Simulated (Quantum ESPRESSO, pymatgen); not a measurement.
# How much do settings move the PBEsol cell of TlInTe2?

A determination of TlInTe2 (Materials Letters 9 269 1990; from the Crystallography Open Database) has the symmetry I4/mcm by its coordinates and, in the standard setting, a = 8.4780 Å, c = 7.1855 Å; the temperature isn't stated. Of 1 other database entry left by a screen for date, conditions and known doubts (one for each paper, copies merged, outliers from papers on other subjects dropped), 1 agrees within 0.3 % on the edges; its volume differs by +0.3 %. The calculations give a static lattice, without the thermal and zero-point expansion that the measured cell holds, so a cell somewhat smaller than measured can be the better one. Before PBEsol is judged against this, how far do numerical settings move its result?

Program: Quantum ESPRESSO 7.5. Level of theory: plane-wave DFT, scalar-relativistic, without spin-orbit coupling; levels PBEsol, program as each step says. Results are calculated unless marked as measured.

## Step 1: Set-up

Symmetry: I4/mcm, No. 140, tetragonal system. Conventional cell: a = 8.478 Å, b = 8.478 Å, c = 7.186 Å, α = 90.00°, β = 90.00°, γ = 90.00°. Nearest to Tl lie 2 Tl at 3.59 Å and 8 Te at 3.59 Å. Nearest to In lie 4 Te at 2.81 Å. Te has 2 In at 2.81 Å and 4 Tl at 3.59 Å nearest. Farther neighbours and most contacts between anions are not listed.

## Step 2: PBEsol, the base run (Quantum ESPRESSO, GBRV 1.5 ultrasoft)

The work starts with PBEsol at the base settings of this series. The cutoff is 544 eV.

Input file pw.in:

```
&control
  calculation = 'vc-relax'
  pseudo_dir = './'
  outdir = './tmp'
  disk_io = 'none'
  tstress = .true.
  tprnfor = .true.
  forc_conv_thr = 3.89e-04
  etot_conv_thr = 1.0e-4
  nstep = 60
/
&system
  ibrav = 0
  nat = 8
  ntyp = 3
  ecutwfc = 40
  ecutrho = 240
  occupations = 'smearing'
  smearing = 'fd'
  degauss = 0.00367
/
&electrons
  conv_thr = 4.0e-08
  mixing_beta = 0.4
  electron_maxstep = 120
/
&ions
/
&cell
  press_conv_thr = 0.15
/
ATOMIC_SPECIES
  Tl 204.380 tl_pbesol_v1.2.uspp.F.UPF
  In 114.818 in_pbesol_v1.4.uspp.F.UPF
  Te 127.600 te_pbesol_v1.uspp.F.UPF
CELL_PARAMETERS angstrom
  -4.23900000 4.23900000 3.59275000
  4.23900000 -4.23900000 3.59275000
  4.23900000 4.23900000 -3.59275000
ATOMIC_POSITIONS crystal
  Tl 0.25000000 0.25000000 0.00000000
  Tl 0.75000000 0.75000000 0.00000000
  In 0.75000000 0.25000000 0.50000000
  In 0.25000000 0.75000000 0.50000000
  Te 0.68000000 0.18000000 0.86000000
  Te 0.18000000 0.32000000 0.50000000
  Te 0.32000000 0.82000000 0.14000000
  Te 0.82000000 0.68000000 0.50000000
K_POINTS automatic
  6 6 6 0 0 0
```

On the command line:

```console
$ OMP_NUM_THREADS=1 mpirun -n 4 pw.x -nk 4 -in pw.in > pw.x.log
```

The program printed:

```text
Program PWSCF v.7.5 starts

     This program is part of the open-source Quantum ESPRESSO suite
     for quantum simulation of materials; please cite
         "P. Giannozzi et al., J. Phys.:Condens. Matter 21 395502 (2009);
         "P. Giannozzi et al., J. Phys.:Condens. Matter 29 465901 (2017);
         "P. Giannozzi et al., J. Chem. Phys. 152 154105 (2020);
          URL
     in publications or presentations arising from this work. More details at

     Parallel version (MPI & OpenMP), running on       4 processor cores
     Number of MPI processes:                 4
     Threads/MPI process:                     1

     MPI processes distributed on     1 nodes
     21685 MiB available memory on the printing compute node when the environment starts

     Current dimensions of program PWSCF are:
     Max number of different atomic species (ntypx) = 10
     Max number of k-points (npk) =  40000
     Max angular momentum in pseudopotentials (lmaxx) =  4
     Message from routine setup:
     using ibrav=0 with symmetry is DISCOURAGED, use correct ibrav instead

     K-points division:     npool     =       4
     Subspace diagonalization in iterative solution of the eigenvalue problem:
     a serial algorithm will be used

     G-vector sticks info
     --------------------
     sticks:   dense  smooth     PW     G-vecs:    dense   smooth      PW
     Sum        2951    1963    607               109673    59643   10303

     Using Slab Decomposition

     bravais-lattice index     =            0
     lattice parameter (alat)  =      13.2073  a.u.
     unit-cell volume          =    1742.6510 (a.u.)^3
     number of atoms/cell      =            8
     number of atomic types    =            3
     number of electrons       =        76.00
     number of Kohn-Sham states=           46
     kinetic-energy cutoff     =      40.0000  Ry
     charge density cutoff     =     240.0000  Ry
     scf convergence threshold =      4.0E-08
     mixing beta               =       0.4000
     number of iterations used =            8  plain     mixing
     energy convergence thresh.=      1.0E-04
     force convergence thresh. =      3.9E-04
     press convergence thresh. =      1.5E-01
     Exchange-correlation= SLA  PW   PSX  PSC
                           (   1   4  10   8   0   0   0)
     nstep                     =           60

     celldm(1)=  13.207292  celldm(2)=   0.000000  celldm(3)=   0.000000
     celldm(4)=   0.000000  celldm(5)=   0.000000  celldm(6)=   0.000000

     crystal axes: (cart. coord. in units of alat)
               a(1) = (  -0.606525   0.606525   0.514058 )
               a(2) = (   0.606525  -0.606525   0.514058 )
               a(3) = (   0.606525   0.606525  -0.514058 )

     reciprocal axes: (cart. coord. in units 2 pi/alat)
               b(1) = (  0.000000  0.824369  0.972653 )
               b(2) = (  0.824369  0.000000  0.972653 )
               b(3) = (  0.824369  0.824369  0.000000 )

     PseudoPot. # 1 for Tl read from file:
     ./tl_pbesol_v1.2.uspp.F.UPF
     Pseudo is Ultrasoft + core correction, Zval = 13.0
     Generated by new atomic code, or converted to UPF format
     Using radial grid of  899 points,  6 beta functions with:
                l(1) =   0
                l(2) =   0
                l(3) =   1
                l(4) =   1
                l(5) =   2
                l(6) =   2
     Q(r) pseudized with  6 coefficients,  rinner =    1.100   1.100   1.100
                                                       1.100   1.100

     PseudoPot. # 2 for In read from file:
     ./in_pbesol_v1.4.uspp.F.UPF
     Pseudo is Ultrasoft + core correction, Zval = 13.0
     Generated by new atomic code, or converted to UPF format
     Using radial grid of  889 points,  6 beta functions with:
                l(1) =   0
                l(2) =   0
                l(3) =   1
                l(4) =   1
[...]
Q(r) pseudized with  6 coefficients,  rinner =    1.400   1.400   1.400
                                                       1.400   1.400

     PseudoPot. # 3 for Te read from file:
     ./te_pbesol_v1.uspp.F.UPF
     Pseudo is Ultrasoft + core correction, Zval =  6.0
     Generated by new atomic code, or converted to UPF format
     Using radial grid of  891 points,  5 beta functions with:
[...]
Q(r) pseudized with  6 coefficients,  rinner =    1.800   1.800   1.800
                                                       1.800   1.800

     atomic species   valence    mass     pseudopotential
     Tl               13.00   204.38000     Tl( 1.00)
     In               13.00   114.81800     In( 1.00)
     Te                6.00   127.60000     Te( 1.00)

     16 Sym. Ops., with inversion, found ( 8 have fractional translation)

   Cartesian axes

     site n.     atom                  positions (alat units)
         1        Tl     tau(   1) = (   0.0000000   0.0000000   0.2570290  )
         2        Tl     tau(   2) = (   0.0000000   0.0000000   0.7710869  )
         3        In     tau(   3) = (   0.0000000   0.6065247   0.2570290  )
         4        In     tau(   4) = (   0.6065247   0.0000000   0.2570290  )
         5        Te     tau(   5) = (   0.2183489   0.8248736   0.0000000  )
[...]
Q(r) pseudized with  6 coefficients,  rinner =    1.400   1.400   1.400
                                                       1.400   1.400

     PseudoPot. # 3 for Te read from file:
     ./te_pbesol_v1.uspp.F.UPF
     Pseudo is Ultrasoft + core correction, Zval =  6.0
     Generated by new atomic code, or converted to UPF format
     Using radial grid of  891 points,  5 beta functions with:
                l(1) =   0
                l(2) =   0
                l(3) =   1
                l(4) =   1
                l(5) =   2
     Q(r) pseudized with  6 coefficients,  rinner =    1.800   1.800   1.800
                                                       1.800   1.800

     atomic species   valence    mass     pseudopotential
     Tl               13.00   204.38000     Tl( 1.00)
     In               13.00   114.81800     In( 1.00)
     Te                6.00   127.60000     Te( 1.00)

     16 Sym. Ops., with inversion, found ( 8 have fractional translation)

   Cartesian axes

     site n.     atom                  positions (alat units)
         1        Tl     tau(   1) = (   0.0000000  -0.0000000   0.2538611  )
         2        Tl     tau(   2) = (  -0.0000000   0.0000000   0.7615832  )
         3        In     tau(   3) = (  -0.0000000   0.5961902   0.2538611  )
         4        In     tau(   4) = (   0.5961902   0.0000000   0.2538611  )
         5        Te     tau(   5) = (   0.2223796   0.8185698  -0.0000000  )
         6        Te     tau(   6) = (   0.3738106   0.2223796   0.0000000  )
         7        Te     tau(   7) = (   0.3738106  -0.2223796   0.5077221  )
         8        Te     tau(   8) = (   0.2223796   0.3738106   0.5077221  )

     number of k points=    30  Fermi-Dirac smearing, width (Ry)=  0.0037
     [... k-point list left out ...]

     Dense  grid:   104193 G-vectors     FFT dimensions: (  72,  72,  72)

     Smooth grid:    56759 G-vectors     FFT dimensions: (  54,  54,  54)

     Estimated max dynamical RAM per process >     223.74 MB

     Estimated total dynamical RAM >     818.64 MB

     Check: negative core charge=   -0.000001

     Initial potential from superposition of free atoms

     starting charge      72.9904, renormalised to      76.0000

[...]
Starting wfcs are   52 randomized atomic wfcs

[...]
per-process dynamical memory:   135.3 Mb

     Self-consistent Calculation

[...]
c_bands:  2 eigenvalues not converged
     c_bands:  3 eigenvalues not converged
     c_bands:  2 eigenvalues not converged
     c_bands:  2 eigenvalues not converged
[...]
total energy              =    -661.71962654 Ry
[...]
iteration #  9     ecut=    40.00 Ry     beta= 0.40
     Davidson diagonalization with overlap
     ethr =  3.45E-10,  avg # of iterations =  4.2

[...]
total cpu time spent up to now is      921.9 secs

     total energy              =    -661.71962657 Ry
     estimated scf accuracy    <       0.00000016 Ry

     iteration # 10     ecut=    40.00 Ry     beta= 0.40
     Davidson diagonalization with overlap
     ethr =  2.16E-10,  avg # of iterations =  3.5

[...]
total cpu time spent up to now is      929.8 secs

     total energy              =    -661.71962663 Ry
     estimated scf accuracy    <       0.00000010 Ry

     iteration # 11     ecut=    40.00 Ry     beta= 0.40
     Davidson diagonalization with overlap
     ethr =  1.32E-10,  avg # of iterations =  2.9

     negative rho (up, down):  9.841E-02 0.000E+00

     total cpu time spent up to now is      936.8 secs

     total energy              =    -661.71962666 Ry
     estimated scf accuracy    <          1.6E-09 Ry

     iteration # 12     ecut=    40.00 Ry     beta= 0.40
     Davidson diagonalization with overlap
     ethr =  2.10E-12,  avg # of iterations =  5.8

     negative rho (up, down):  9.841E-02 0.000E+00

     total cpu time spent up to now is      947.9 secs

     total energy              =    -661.71962666 Ry
     estimated scf accuracy    <          4.1E-09 Ry

     iteration # 13     ecut=    40.00 Ry     beta= 0.40
     Davidson diagonalization with overlap
     ethr =  2.10E-12,  avg # of iterations =  3.7

     negative rho (up, down):  9.841E-02 0.000E+00

     total cpu time spent up to now is      955.8 secs

     End of self-consistent calculation
     [... eigenvalues left out ...]
     the Fermi energy is     7.7441 ev

!    total energy              =    -661.71962666 Ry
     estimated scf accuracy    <          1.0E-10 Ry
     smearing contrib. (-TS)   =      -0.00007211 Ry
     internal energy E=F+TS    =    -661.71955455 Ry

     The total energy is F=E-TS. E is the sum of the following terms:
     one-electron contribution =    -174.47697237 Ry
     hartree contribution      =     139.24114031 Ry
     xc contribution           =    -255.81863935 Ry
     ewald contribution        =    -370.66508313 Ry

     convergence has been achieved in  13 iterations

     negative rho (up, down):  9.841E-02 0.000E+00

     Forces acting on atoms (cartesian axes, Ry/au):

[...]
atom    4 type  2   force =    -0.00000000   -0.00000000   -0.00000000
     atom    5 type  3   force =     0.00001324    0.00001324   -0.00000000
     atom    6 type  3   force =    -0.00001324    0.00001324    0.00000000
     atom    7 type  3   force =    -0.00001324   -0.00001324    0.00000000
     atom    8 type  3   force =     0.00001324   -0.00001324   -0.00000000

     Total force =     0.000037     Total SCF correction =     0.000002

     Computing stress (Cartesian axis) and pressure

     negative rho (up, down):  9.841E-02 0.000E+00
          total   stress  (Ry/bohr**3)                   (kbar)     P=       -0.63
  -0.00000443  -0.00000000  -0.00000000           -0.65       -0.00       -0.00
   0.00000000  -0.00000443  -0.00000000            0.00       -0.65       -0.00
   0.00000000  -0.00000000  -0.00000389            0.00       -0.00       -0.57

     Message from routine punch:
     Nothing written, as per user request (disk_io='none')

     [... timings left out ...]
=------------------------------------------------------------------------------=
   JOB DONE.
=------------------------------------------------------------------------------=
```

Wall time 16 min (4 MPI ranks of Arm Neoverse V1, shared host); peak memory 0.97 GiB; 64 min of CPU time.

Step by step:

```
step  energy less that of the first step (eV)  largest force (eV/Å)  volume (Å³)
   1                                   0.0000                0.2482       258.23
   2                                  -0.0082                0.2324       257.42
   3                                  -0.0195                0.2108       256.18
   4                                  -0.0343                0.1775       254.30
   5                                  -0.0513                0.1264       251.48
   6                                  -0.0636                0.0477       247.41
   7                                  -0.0645                0.0188       246.40
   8                                  -0.0647                0.0075       246.27
   9                                  -0.0649                0.0041       246.35
  10                                  -0.0650                0.0129       246.53
  11                                  -0.0651                0.0133       246.62
  12                                  -0.0652                0.0086       246.63
  13                                  -0.0652                0.0025       246.53
  14                                  -0.0652                0.0001       246.43
  15                                  -0.0229                0.0005       246.43
```

```
conventional cell, symmetrised  before  after  change
                         a (Å)   8.478  8.334  -1.7 %
                         b (Å)   8.478  8.334  -1.7 %
                         c (Å)   7.186  7.097  -1.2 %
              volume (Å³/atom)   32.28  30.80  -4.6 %
```

The atoms that moved most (Å, as changes of fractional coordinates times the final cell):

```
atom      dx      dy     dz  length
 Te7  -0.054  -0.054  0.000   0.077
 Te5   0.054   0.054  0.000   0.077
 Te6  -0.054   0.054  0.000   0.077
 Te8   0.054  -0.054  0.000   0.077
```

The relaxed structure:

```
CELL_PARAMETERS angstrom
-4.16677 4.16677 3.54847
4.16677 -4.16677 3.54847
4.16677 4.16677 -3.54847
ATOMIC_POSITIONS crystal
Tl 0.25000 0.25000 0.00000
Tl 0.75000 0.75000 0.00000
In 0.75000 0.25000 0.50000
In 0.25000 0.75000 0.50000
Te 0.68650 0.18650 0.87300
Te 0.18650 0.31350 0.50000
Te 0.31350 0.81350 0.12700
Te 0.81350 0.68650 0.50000
```

Quantum ESPRESSO ends a cell relaxation with one calculation on a basis chosen anew, whose energy isn't comparable with those of the walk. The program keeps the symmetry of the start, so no distortion to lower symmetry was tested.

Conventional cell: a = 8.3335 Å (-1.70 %), c = 7.0969 Å (-1.23 %); volume 30.804 Å³ an atom.

PBEsol: volume error -4.6 %.

## Step 3: PBEsol, k-mesh 3×3×3

This run takes the base input with another k-mesh, to see whether the cell has converged in Brillouin-zone sampling.

pw.in: that of step 2 with these lines changed.

```diff
@@ -49,2 +49,2 @@
 K_POINTS automatic
-  6 6 6 0 0 0
+  3 3 3 0 0 0
```

The program printed:

```text
[banner, memory and clock lines left out]
Program PWSCF v.7.5 starts

          URL

     Message from routine setup:
     using ibrav=0 with symmetry is DISCOURAGED, use correct ibrav instead

     G-vector sticks info

     bravais-lattice index     =            0
     lattice parameter (alat)  =      13.2073  a.u.
     unit-cell volume          =    1742.6510 (a.u.)^3
     number of atoms/cell      =            8
[...]
Computing stress (Cartesian axis) and pressure

     negative rho (up, down):  9.836E-02 0.000E+00
          total   stress  (Ry/bohr**3)                   (kbar)     P=       -0.60
[...]
0.00000000  -0.00000440  -0.00000000            0.00       -0.65       -0.00
   0.00000000  -0.00000000  -0.00000342            0.00       -0.00       -0.50

     Message from routine punch:
     Nothing written, as per user request (disk_io='none')

     [... timings left out ...]
[key lines of the parts left out:]
!    total energy              =    -661.71952099 Ry
the Fermi energy is     7.7705 ev
convergence has been achieved in  13 iterations
```

The job ended after 5.3 min (4 MPI ranks; peak memory 0.83 GiB; 21 min of CPU time).

Conventional cell: a = 8.3335 Å (-1.70 %), c = 7.1163 Å (-0.96 %); volume 30.888 Å³ an atom.

PBEsol, k-mesh 3×3×3: volume error -4.3 %, against -4.6 % for PBEsol; the edges move by 0.27 % at most.

## Step 4: PBEsol, k-mesh 4×4×4

This run takes the base input with another k-mesh, to see whether the cell has converged in Brillouin-zone sampling.

pw.in: that of step 3 with these lines changed.

```diff
@@ -49,2 +49,2 @@
 K_POINTS automatic
-  3 3 3 0 0 0
+  4 4 4 0 0 0
```

The program printed:

```text
[banner, memory and clock lines left out]
Program PWSCF v.7.5 starts

          URL

     Message from routine setup:
     using ibrav=0 with symmetry is DISCOURAGED, use correct ibrav instead

     G-vector sticks info

     bravais-lattice index     =            0
     lattice parameter (alat)  =      13.2073  a.u.
     unit-cell volume          =    1742.6510 (a.u.)^3
     number of atoms/cell      =            8
[...]
Computing stress (Cartesian axis) and pressure

     negative rho (up, down):  9.833E-02 0.000E+00
          total   stress  (Ry/bohr**3)                   (kbar)     P=       -0.58
[...]
-0.00000000  -0.00000413  -0.00000000           -0.00       -0.61       -0.00
  -0.00000000  -0.00000000  -0.00000366           -0.00       -0.00       -0.54

     Message from routine punch:
     Nothing written, as per user request (disk_io='none')

     [... timings left out ...]
[key lines of the parts left out:]
!    total energy              =    -661.71910340 Ry
the Fermi energy is     7.8447 ev
convergence has been achieved in  13 iterations
```

Elapsed: 8.7 min, on 4 MPI ranks; peak memory 0.88 GiB.

Conventional cell: a = 8.3400 Å (-1.63 %), c = 7.0941 Å (-1.27 %); volume 30.840 Å³ an atom.

PBEsol, k-mesh 4×4×4: volume error -4.5 %, against -4.6 % for PBEsol; the edges move by 0.08 % at most.

(Part 1 of 2 ends here.)

[Logs are printed without paths, hosts, clocks, repeated set-up lines and the standing remarks that a program may print on its own settings, such as how far it seeks lower states.]

[Hosts, paths, dates, database ids (printed as entryN), source tags and the programs' standing remarks are cut or masked in the printed files.]

[Quantum ESPRESSO's closing line is left out.]
